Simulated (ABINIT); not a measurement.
# CaF2 (Fluorite): a self-consistent loop beyond G0W0, cycle by cycle, part 2 of 3

Aim: iterate the self-energy on CaF2 (Fluorite) and follow the gap from cycle to cycle.

ABINIT 10.8.3; PBE and many-body steps on it, plane waves. Known limits of the many-body steps: not at the basis limit; coarse k mesh.

So far. Step 5 (evGW0, cycle 1): Against G0W0 in ABINIT (4×4×4 mesh, 118 bands, screening to 163.3 eV, Godby-Needs plasmon pole), the gap moves by +0.567 eV. This first cycle still uses the starting levels; it takes the full correction, at all points of the mesh, and its linearised value is 10.268 eV. Step 6 (evGW0, cycle 2): Against the cycle before, the gap moves by −0.048 eV.

**7. evGW0, cycle 3**

Level of this step: evGW0 on PBE, plane waves, norm-conserving pseudopotentials (ABINIT).

The input, run.abi:

```
acell 3*1.0 Angstrom
rprim 
  0.000000000000 2.731000000000 2.731000000000
  2.731000000000 0.000000000000 2.731000000000
  2.731000000000 2.731000000000 -0.000000000000
ntypat 2
znucl 20 9
natom 3
typat 1 2 2
xred 
  0.000000000000 0.000000000000 0.000000000000
  0.250000000000 0.250000000000 0.250000000000
  0.750000000000 0.750000000000 0.750000000000
pp_dirpath "pseudos"
pseudos "Ca.upf, F.upf"
ecut 36
ngkpt 4 4 4
nshiftk 1
shiftk 0 0 0
kptopt 1
chksymbreak 0
istwfk *1
occopt 1
irdwfk 1
optdriver 4
nband 118
gwcalctyp 10
ecutsigx 36
symsigma 1
nkptgw 8
kptgw 
  0.0000000000 0.0000000000 0.0000000000
  0.2500000000 0.0000000000 0.0000000000
  0.5000000000 0.0000000000 0.0000000000
  0.2500000000 0.2500000000 0.0000000000
  0.5000000000 0.2500000000 0.0000000000
  -0.2500000000 0.2500000000 0.0000000000
  0.5000000000 0.5000000000 0.0000000000
  -0.2500000000 0.5000000000 0.2500000000
bdgw 
  7 18
  7 18
  7 18
  7 18
  7 18
  7 18
  7 18
  7 18
ecuteps 6
irdscr 1
ppmodel 1
irdqps 1
indata_prefix "in"
outdata_prefix "out"
tmpdata_prefix "tmp"
```

Run with:

```bash
$ OMP_NUM_THREADS=1 mpirun -n 4 abinit run.abi > log
```

The log of the run:

```text
.Version 10.8.3 of ABINIT. v10.8.2 released Aug 2026.

 Symmetries : space group Fm -3 m (#225); Bravais cF (face-center cubic)
[... echo of the input left out ...]
== DATASET  1 ==================================================================
-   mpi_nproc: 4, omp_nthreads: 1 (-1 if OMP is not activated)

--- !DatasetInfo
iteration_state: {dtset: 1, }
dimensions: {natom: 3, nkpt: 8, mband: 118, nsppol: 1, nspinor: 1, nspden: 1, mpw: 2874, }
cutoff_energies: {ecut:  36.0, pawecutdg:  -1.0, }
[...]
.  kptgw no:  3; Maximum DeltaE = (  -0.002  -0.000) for band index: 11
[...]
.  kptgw no:  7; Maximum DeltaE = (   0.000   0.000) for band index:  1
.  kptgw no:  8; Maximum DeltaE = (  -0.009   0.000) for band index:  8

== END DATASET(S) ==============================================================
================================================================================

 -outvars: echo values of variables after computation  --------
           etotal      0.0000000000E+00
            nband         118
             nkpt           8
          spgroup         225
 [... the other variables as echoed above ...]

 Calculation completed.
```

Wall time 1.7 min (4 MPI ranks of Arm Neoverse V1, shared host); peak memory 1 GiB; 7 min of CPU time.

Numbers from this step:

```
quasiparticle gap on the mesh                         : 10.78 eV
gap of the density functional on the mesh             : 7.332 eV
k of the valence top                                  : 0.5, 0.5, 0
k of the conduction bottom                            : 0, 0, 0
least direct quasiparticle gap on the computed points : 11.10 eV
```

Against the cycle before, the gap moves by −0.008 eV.

**8. Screening, 4×4×4 mesh, 118 bands, screening to 163.3 eV**

This step: RPA screening on PBE, plane waves, norm-conserving pseudopotentials.

The input, run.abi:

```
acell 3*1.0 Angstrom
rprim 
  0.000000000000 2.731000000000 2.731000000000
  2.731000000000 0.000000000000 2.731000000000
  2.731000000000 2.731000000000 -0.000000000000
ntypat 2
znucl 20 9
natom 3
typat 1 2 2
xred 
  0.000000000000 0.000000000000 0.000000000000
  0.250000000000 0.250000000000 0.250000000000
  0.750000000000 0.750000000000 0.750000000000
pp_dirpath "pseudos"
pseudos "Ca.upf, F.upf"
ecut 36
ngkpt 4 4 4
nshiftk 1
shiftk 0 0 0
kptopt 1
chksymbreak 0
istwfk *1
occopt 1
irdwfk 1
optdriver 3
nband 118
ecuteps 6
inclvkb 2
awtr 1
symchi 1
gwcalctyp 10
mbpt_sciss 4.734 eV
nqptdm 1
qptdm 
  0 0 0
indata_prefix "in"
outdata_prefix "out"
tmpdata_prefix "tmp"
```

The log of the run:

```text
.Version 10.8.3 of ABINIT. v10.8.2 released Aug 2026.

 Symmetries : space group Fm -3 m (#225); Bravais cF (face-center cubic)
[... echo of the input left out ...]
== DATASET  1 ==================================================================
-   mpi_nproc: 4, omp_nthreads: 1 (-1 if OMP is not activated)

--- !DatasetInfo
iteration_state: {dtset: 1, }
dimensions: {natom: 3, nkpt: 8, mband: 118, nsppol: 1, nspinor: 1, nspden: 1, mpw: 2874, }
cutoff_energies: {ecut:  36.0, pawecutdg:  -1.0, }
electrons: {nelect:   2.40000000E+01, charge:   0.00000000E+00, occopt:   1.00000000E+00, tsmear:   1.00000000E-02, }

 SCREENING: Calculation of the susceptibility and dielectric matrices

 Based on a program developped by R.W. Godby, V. Olevano, G. Onida, and L. Reining.
 Incorporated in ABINIT by V. Olevano, G.-M. Rignanese, and M. Torrent.
.Using double precision arithmetic ; gwpc =  8

[... cell and pseudopotentials left out ...]
--------------------------------------------------------------------------------

 ==== K-mesh for the wavefunctions ====
 Number of points in the irreducible wedge :     8
[... list of points left out ...]
 Together with 48 symmetry operations and time-reversal symmetry
 yields    64 points in the full Brillouin Zone.

 ==== Q-mesh for the screening function ====
 Number of points in the irreducible wedge :     8
[... list of points left out ...]
 Together with 48 symmetry operations and time-reversal symmetry
 yields    64 points in the full Brillouin Zone.

 setmesh: FFT mesh size selected  =    27x   27x   27
          total number of points  =        19683

 vcoul_init : cutoff-mode = AUXILIARY_FUNCTION
 q-points for optical limit:   1
     1)      0.000010    0.000020    0.000030

 Dielectric matrix will be calculated only for some
 selected q points provided by the user through the input variables
 nqptdm and qptdm

- screening: taking advantage of time-reversal symmetry
- Maximum band index for partially occupied states nbvw = 12
- Remaining bands to be divided among processors   nbcw = 106
- Number of bands treated by each node ~26

 rdqps: reading QP wavefunctions of the previous step
        looking for file in_QPS
 file not found, 1st iteration initialized with KS eigenelements

 screening : performing a first self-consistency
 update of the energies in W by a scissor operator
 applying a scissor operator of [eV] :   4.734

 Number of electrons calculated from density =   24.0000; Expected =   24.0000
 average of density, n =  0.087301
 r_s =    1.3984
 omega_plasma =   28.5013 [eV]

 calculating chi0 at frequencies [eV] :
  1    0.000000E+00    0.000000E+00
  2    0.000000E+00    2.850135E+01

--------------------------------------------------------------------------------
  q-point number  1        q = ( 0.000000, 0.000000, 0.000000) [r.l.u.]
--------------------------------------------------------------------------------
[... chi0 elements left out ...]
 For q-point:  0.000010 0.000020 0.000030
  dielectric constant =   1.9069
  dielectric constant without local fields =   2.0369

  Average fulfillment of the sum rule on Im[epsilon] for q-point    1 :     73.04  [%]
[... wings left out ...]
== END DATASET(S) ==============================================================
================================================================================

 -outvars: echo values of variables after computation  --------
           etotal      0.0000000000E+00
            nband         118
             nkpt           8
          spgroup         225
 [... the other variables as echoed above ...]

 Calculation completed.
```

Elapsed: 6.5 s, on 4 MPI ranks; peak memory 0.74 GiB.

This step gave:

```yaml
eps_infinity_with_local_fields_on_this_mesh_along_the_program_s_q_direction: 1.907
the_same_without_local_fields: 2.037
plasma_frequency: 28.50 eV
plane_waves_in_the_screening_matrix: 181
```

This screening uses the functional's bands under a rigid shift, the mean opening of the cycle before.

**9. Screening, 4×4×4 mesh, 118 bands, screening to 163.3 eV**

This step: RPA screening on PBE from quasiparticle energies, plane waves, norm-conserving pseudopotentials.

run.abi: that of step 8 with these lines changed.

```diff
@@ -30,7 +30,13 @@
 symchi 1
+irdqps 1
 gwcalctyp 10
-mbpt_sciss 4.734 eV
-nqptdm 1
+nqptdm 7
 qptdm 
-  0 0 0
+  0.2500000000 0.0000000000 0.0000000000
+  0.5000000000 0.0000000000 0.0000000000
+  0.2500000000 0.2500000000 0.0000000000
+  0.5000000000 0.2500000000 0.0000000000
+  -0.2500000000 0.2500000000 0.0000000000
+  0.5000000000 0.5000000000 0.0000000000
+  -0.2500000000 0.5000000000 0.2500000000
 indata_prefix "in"
```

The input, mrgscr.stdin:

```
2
merged
q0_SCR
out_SCR
1
```

Run with:

```bash
$ OMP_NUM_THREADS=1 mpirun -n 4 abinit run.abi > log; mrgscr < mrgscr.stdin
```

The log of the run:

```text
.Version 10.8.3 of ABINIT. v10.8.2 released Aug 2026.

 Symmetries : space group Fm -3 m (#225); Bravais cF (face-center cubic)
[... echo of the input left out ...]
== DATASET  1 ==================================================================
-   mpi_nproc: 4, omp_nthreads: 1 (-1 if OMP is not activated)

--- !DatasetInfo
iteration_state: {dtset: 1, }
dimensions: {natom: 3, nkpt: 8, mband: 118, nsppol: 1, nspinor: 1, nspden: 1, mpw: 2874, }
cutoff_energies: {ecut:  36.0, pawecutdg:  -1.0, }
[...]
q-point number  1        q = ( 0.250000, 0.000000, 0.000000) [r.l.u.]
--------------------------------------------------------------------------------
[... chi0 elements left out ...]
  Average fulfillment of the sum rule on Im[epsilon] for q-point    2 :     82.76  [%]

--------------------------------------------------------------------------------
  q-point number  2        q = ( 0.500000, 0.000000, 0.000000) [r.l.u.]
--------------------------------------------------------------------------------
[... chi0 elements left out ...]
  Average fulfillment of the sum rule on Im[epsilon] for q-point    3 :     76.91  [%]

 [... 5 further q-points ...]
```

The job ended after 24 s (4 MPI ranks; peak memory 0.72 GiB; 96 s of CPU time).

Numbers from this step:

```yaml
plasma_frequency: 28.50 eV
plane_waves_in_the_screening_matrix: 181
```

This screening reads the quasiparticle levels of the cycle before.

**10. evGW, cycle 1**

This step: evGW on PBE, plane waves, norm-conserving pseudopotentials.

run.abi: that of step 9 with these lines changed.

```diff
@@ -24,12 +24,10 @@
 irdwfk 1
-optdriver 3
+optdriver 4
 nband 118
-ecuteps 6
-inclvkb 2
-awtr 1
-symchi 1
-irdqps 1
 gwcalctyp 10
-nqptdm 7
-qptdm 
+ecutsigx 36
+symsigma 1
+nkptgw 8
+kptgw 
+  0.0000000000 0.0000000000 0.0000000000
   0.2500000000 0.0000000000 0.0000000000
@@ -41,2 +39,15 @@
   -0.2500000000 0.5000000000 0.2500000000
+bdgw 
+  7 18
+  7 18
+  7 18
+  7 18
+  7 18
+  7 18
+  7 18
+  7 18
+ecuteps 6
+irdscr 1
+ppmodel 1
+irdqps 1
 indata_prefix "in"
```

Run with:

```bash
$ OMP_NUM_THREADS=1 mpirun -n 4 abinit run.abi > log
```

The log of the run:

```text
.Version 10.8.3 of ABINIT. v10.8.2 released Aug 2026.

 Symmetries : space group Fm -3 m (#225); Bravais cF (face-center cubic)
[... echo of the input left out ...]
== DATASET  1 ==================================================================
-   mpi_nproc: 4, omp_nthreads: 1 (-1 if OMP is not activated)

--- !DatasetInfo
iteration_state: {dtset: 1, }
dimensions: {natom: 3, nkpt: 8, mband: 118, nsppol: 1, nspinor: 1, nspden: 1, mpw: 2874, }
cutoff_energies: {ecut:  36.0, pawecutdg:  -1.0, }
[...]
.  kptgw no:  3; Maximum DeltaE = (   0.381   0.000) for band index:  3
[...]
.  kptgw no:  7; Maximum DeltaE = (   0.331  -0.000) for band index:  1
.  kptgw no:  8; Maximum DeltaE = (   0.318   0.000) for band index:  1

== END DATASET(S) ==============================================================
================================================================================

 -outvars: echo values of variables after computation  --------
           etotal      0.0000000000E+00
            nband         118
             nkpt           8
          spgroup         225
 [... the other variables as echoed above ...]

 Calculation completed.
```

It took 1.8 min on 4 MPI ranks; peak memory 1 GiB; 7 min of CPU time.

This step gave:

```
quasiparticle gap on the mesh                         : 11.64 eV
gap of the density functional on the mesh             : 7.332 eV
k of the valence top                                  : 0.5, 0.5, 0
k of the conduction bottom                            : 0, 0, 0
least direct quasiparticle gap on the computed points : 11.97 eV
```

Against G0W0 in ABINIT (4×4×4 mesh, 118 bands, screening to 163.3 eV, Godby-Needs plasmon pole), the gap moves by +1.375 eV.

**11. Screening, 4×4×4 mesh, 118 bands, screening to 163.3 eV**

This step: RPA screening on PBE, plane waves, norm-conserving pseudopotentials.

The input, run.abi:

```
acell 3*1.0 Angstrom
rprim 
  0.000000000000 2.731000000000 2.731000000000
  2.731000000000 0.000000000000 2.731000000000
  2.731000000000 2.731000000000 -0.000000000000
ntypat 2
znucl 20 9
natom 3
typat 1 2 2
xred 
  0.000000000000 0.000000000000 0.000000000000
  0.250000000000 0.250000000000 0.250000000000
  0.750000000000 0.750000000000 0.750000000000
pp_dirpath "pseudos"
pseudos "Ca.upf, F.upf"
ecut 36
ngkpt 4 4 4
nshiftk 1
shiftk 0 0 0
kptopt 1
chksymbreak 0
istwfk *1
occopt 1
irdwfk 1
optdriver 3
nband 118
ecuteps 6
inclvkb 2
awtr 1
symchi 1
gwcalctyp 10
mbpt_sciss 5.652 eV
nqptdm 1
qptdm 
  0 0 0
indata_prefix "in"
outdata_prefix "out"
tmpdata_prefix "tmp"
```

The log of the run:

```text
.Version 10.8.3 of ABINIT. v10.8.2 released Aug 2026.

 Symmetries : space group Fm -3 m (#225); Bravais cF (face-center cubic)
[... echo of the input left out ...]
== DATASET  1 ==================================================================
-   mpi_nproc: 4, omp_nthreads: 1 (-1 if OMP is not activated)

--- !DatasetInfo
iteration_state: {dtset: 1, }
dimensions: {natom: 3, nkpt: 8, mband: 118, nsppol: 1, nspinor: 1, nspden: 1, mpw: 2874, }
cutoff_energies: {ecut:  36.0, pawecutdg:  -1.0, }
[...]
[... chi0 elements left out ...]
 For q-point:  0.000010 0.000020 0.000030
  dielectric constant =   1.8699
  dielectric constant without local fields =   1.9928

  Average fulfillment of the sum rule on Im[epsilon] for q-point    1 :     74.37  [%]
[... wings left out ...]
== END DATASET(S) ==============================================================
================================================================================

 -outvars: echo values of variables after computation  --------
           etotal      0.0000000000E+00
            nband         118
             nkpt           8
          spgroup         225
 [... the other variables as echoed above ...]

 Calculation completed.
```

Run time: 6.6 s. Hardware: 4 MPI ranks; peak memory 0.74 GiB.

This step gave:

- ε∞ with local fields, on this mesh, along the program's q direction: 1.870
- the same without local fields: 1.993
- plasma frequency: 28.50 eV
- plane waves in the screening matrix: 181

This screening uses the functional's bands under a rigid shift, the mean opening of the cycle before.

**12. Screening, 4×4×4 mesh, 118 bands, screening to 163.3 eV**

This step: RPA screening on PBE from quasiparticle energies, plane waves, norm-conserving pseudopotentials.

run.abi: that of step 11 with these lines changed.

```diff
@@ -30,7 +30,13 @@
 symchi 1
+irdqps 1
 gwcalctyp 10
-mbpt_sciss 5.652 eV
-nqptdm 1
+nqptdm 7
 qptdm 
-  0 0 0
+  0.2500000000 0.0000000000 0.0000000000
+  0.5000000000 0.0000000000 0.0000000000
+  0.2500000000 0.2500000000 0.0000000000
+  0.5000000000 0.2500000000 0.0000000000
+  -0.2500000000 0.2500000000 0.0000000000
+  0.5000000000 0.5000000000 0.0000000000
+  -0.2500000000 0.5000000000 0.2500000000
 indata_prefix "in"
```

mrgscr.stdin is that of step 9.

Run with:

```bash
$ OMP_NUM_THREADS=1 mpirun -n 4 abinit run.abi > log; mrgscr < mrgscr.stdin
```

The log of the run:

```text
.Version 10.8.3 of ABINIT. v10.8.2 released Aug 2026.

 Symmetries : space group Fm -3 m (#225); Bravais cF (face-center cubic)
[... echo of the input left out ...]
== DATASET  1 ==================================================================
-   mpi_nproc: 4, omp_nthreads: 1 (-1 if OMP is not activated)

--- !DatasetInfo
iteration_state: {dtset: 1, }
dimensions: {natom: 3, nkpt: 8, mband: 118, nsppol: 1, nspinor: 1, nspden: 1, mpw: 2874, }
cutoff_energies: {ecut:  36.0, pawecutdg:  -1.0, }
[...]
q-point number  1        q = ( 0.250000, 0.000000, 0.000000) [r.l.u.]
--------------------------------------------------------------------------------
[... chi0 elements left out ...]
  Average fulfillment of the sum rule on Im[epsilon] for q-point    2 :     84.08  [%]

--------------------------------------------------------------------------------
  q-point number  2        q = ( 0.500000, 0.000000, 0.000000) [r.l.u.]
--------------------------------------------------------------------------------
[... chi0 elements left out ...]
  Average fulfillment of the sum rule on Im[epsilon] for q-point    3 :     77.86  [%]

 [... 5 further q-points ...]
```

The job ended after 24 s (4 MPI ranks; peak memory 0.72 GiB; 94 s of CPU time).

This step gave:

| Item | Value |
| --- | --- |
| plasma frequency | 28.50 eV |
| plane waves in the screening matrix | 181 |

This screening reads the quasiparticle levels of the cycle before.

**13. evGW, cycle 2**

This step: evGW on PBE, plane waves, norm-conserving pseudopotentials.

run.abi: that of step 12 with these lines changed.

```diff
@@ -24,12 +24,10 @@
 irdwfk 1
-optdriver 3
+optdriver 4
 nband 118
-ecuteps 6
-inclvkb 2
-awtr 1
-symchi 1
-irdqps 1
 gwcalctyp 10
-nqptdm 7
-qptdm 
+ecutsigx 36
+symsigma 1
+nkptgw 8
+kptgw 
+  0.0000000000 0.0000000000 0.0000000000
   0.2500000000 0.0000000000 0.0000000000
@@ -41,2 +39,15 @@
   -0.2500000000 0.5000000000 0.2500000000
+bdgw 
+  7 18
+  7 18
+  7 18
+  7 18
+  7 18
+  7 18
+  7 18
+  7 18
+ecuteps 6
+irdscr 1
+ppmodel 1
+irdqps 1
 indata_prefix "in"
```

Run with:

```bash
$ OMP_NUM_THREADS=1 mpirun -n 4 abinit run.abi > log
```

The log of the run:

```text
.Version 10.8.3 of ABINIT. v10.8.2 released Aug 2026.

 Symmetries : space group Fm -3 m (#225); Bravais cF (face-center cubic)
[... echo of the input left out ...]
== DATASET  1 ==================================================================
-   mpi_nproc: 4, omp_nthreads: 1 (-1 if OMP is not activated)

--- !DatasetInfo
iteration_state: {dtset: 1, }
dimensions: {natom: 3, nkpt: 8, mband: 118, nsppol: 1, nspinor: 1, nspden: 1, mpw: 2874, }
cutoff_energies: {ecut:  36.0, pawecutdg:  -1.0, }
[...]
.  kptgw no:  3; Maximum DeltaE = (   0.029   0.000) for band index:  1
[...]
.  kptgw no:  7; Maximum DeltaE = (   0.036  -0.000) for band index:  2
.  kptgw no:  8; Maximum DeltaE = (   0.038   0.000) for band index:  6

== END DATASET(S) ==============================================================
================================================================================

 -outvars: echo values of variables after computation  --------
           etotal      0.0000000000E+00
            nband         118
             nkpt           8
          spgroup         225
 [... the other variables as echoed above ...]

 Calculation completed.
```

It took 1.8 min on 4 MPI ranks; peak memory 1 GiB; 7 min of CPU time.

This step gave:

```yaml
quasiparticle_gap_on_the_mesh: 11.74 eV
gap_of_the_density_functional_on_the_mesh: 7.332 eV
k_of_the_valence_top: 0.5, 0.5, 0
k_of_the_conduction_bottom: 0, 0, 0
least_direct_quasiparticle_gap_on_the_computed_points: 12.07 eV
```

Against the cycle before, the gap moves by +0.101 eV.

**14. Screening, 4×4×4 mesh, 118 bands, screening to 163.3 eV**

This step: RPA screening on PBE, plane waves, norm-conserving pseudopotentials.

The input, run.abi:

```
acell 3*1.0 Angstrom
rprim 
  0.000000000000 2.731000000000 2.731000000000
  2.731000000000 0.000000000000 2.731000000000
  2.731000000000 2.731000000000 -0.000000000000
ntypat 2
znucl 20 9
natom 3
typat 1 2 2
xred 
  0.000000000000 0.000000000000 0.000000000000
  0.250000000000 0.250000000000 0.250000000000
  0.750000000000 0.750000000000 0.750000000000
pp_dirpath "pseudos"
pseudos "Ca.upf, F.upf"
ecut 36
ngkpt 4 4 4
nshiftk 1
shiftk 0 0 0
kptopt 1
chksymbreak 0
istwfk *1
occopt 1
irdwfk 1
optdriver 3
nband 118
ecuteps 6
inclvkb 2
awtr 1
symchi 1
gwcalctyp 10
mbpt_sciss 5.754 eV
nqptdm 1
qptdm 
  0 0 0
indata_prefix "in"
outdata_prefix "out"
tmpdata_prefix "tmp"
```

The log of the run:

```text
.Version 10.8.3 of ABINIT. v10.8.2 released Aug 2026.

 Symmetries : space group Fm -3 m (#225); Bravais cF (face-center cubic)
[... echo of the input left out ...]
== DATASET  1 ==================================================================
-   mpi_nproc: 4, omp_nthreads: 1 (-1 if OMP is not activated)

--- !DatasetInfo
iteration_state: {dtset: 1, }
dimensions: {natom: 3, nkpt: 8, mband: 118, nsppol: 1, nspinor: 1, nspden: 1, mpw: 2874, }
cutoff_energies: {ecut:  36.0, pawecutdg:  -1.0, }
[...]
[... chi0 elements left out ...]
 For q-point:  0.000010 0.000020 0.000030
  dielectric constant =   1.8659
  dielectric constant without local fields =   1.9882

  Average fulfillment of the sum rule on Im[epsilon] for q-point    1 :     74.51  [%]
[... wings left out ...]
== END DATASET(S) ==============================================================
================================================================================

 -outvars: echo values of variables after computation  --------
           etotal      0.0000000000E+00
            nband         118
             nkpt           8
          spgroup         225
 [... the other variables as echoed above ...]

 Calculation completed.
```

Elapsed: 6.5 s, on 4 MPI ranks; peak memory 0.74 GiB; 26 s of CPU time.

This step gave:

```yaml
eps_infinity_with_local_fields_on_this_mesh_along_the_program_s_q_direction: 1.866
the_same_without_local_fields: 1.988
plasma_frequency: 28.50 eV
plane_waves_in_the_screening_matrix: 181
```

This screening uses the functional's bands under a rigid shift, the mean opening of the cycle before.

(Continued in part 3 of 3.)

[Paths, hosts, dates, memory and timing lines, banners, echoed tables and standing remarks are left out of the program output.]

[Logs are printed without paths, hosts, clocks, repeated set-up lines and the standing remarks that a program may print on its own settings, such as how far it seeks lower states.]

[Runs of the session that timed out or met a known fault of the program may be left out.]

[Hosts, paths, dates, database ids (printed as entryN), source tags and the programs' standing remarks are cut or masked in the printed files.]

[G0W0 gaps are taken among the corrected bands and points alone; a level outside them can change the order at an edge.]

[Where the unnamed code stands beside ABINIT at settings called matched, ABINIT's density can come from a denser mesh and the files from another edition; pairs whose starting gaps differed by over 0.03 eV were left out, so agreement reads better than it is.]
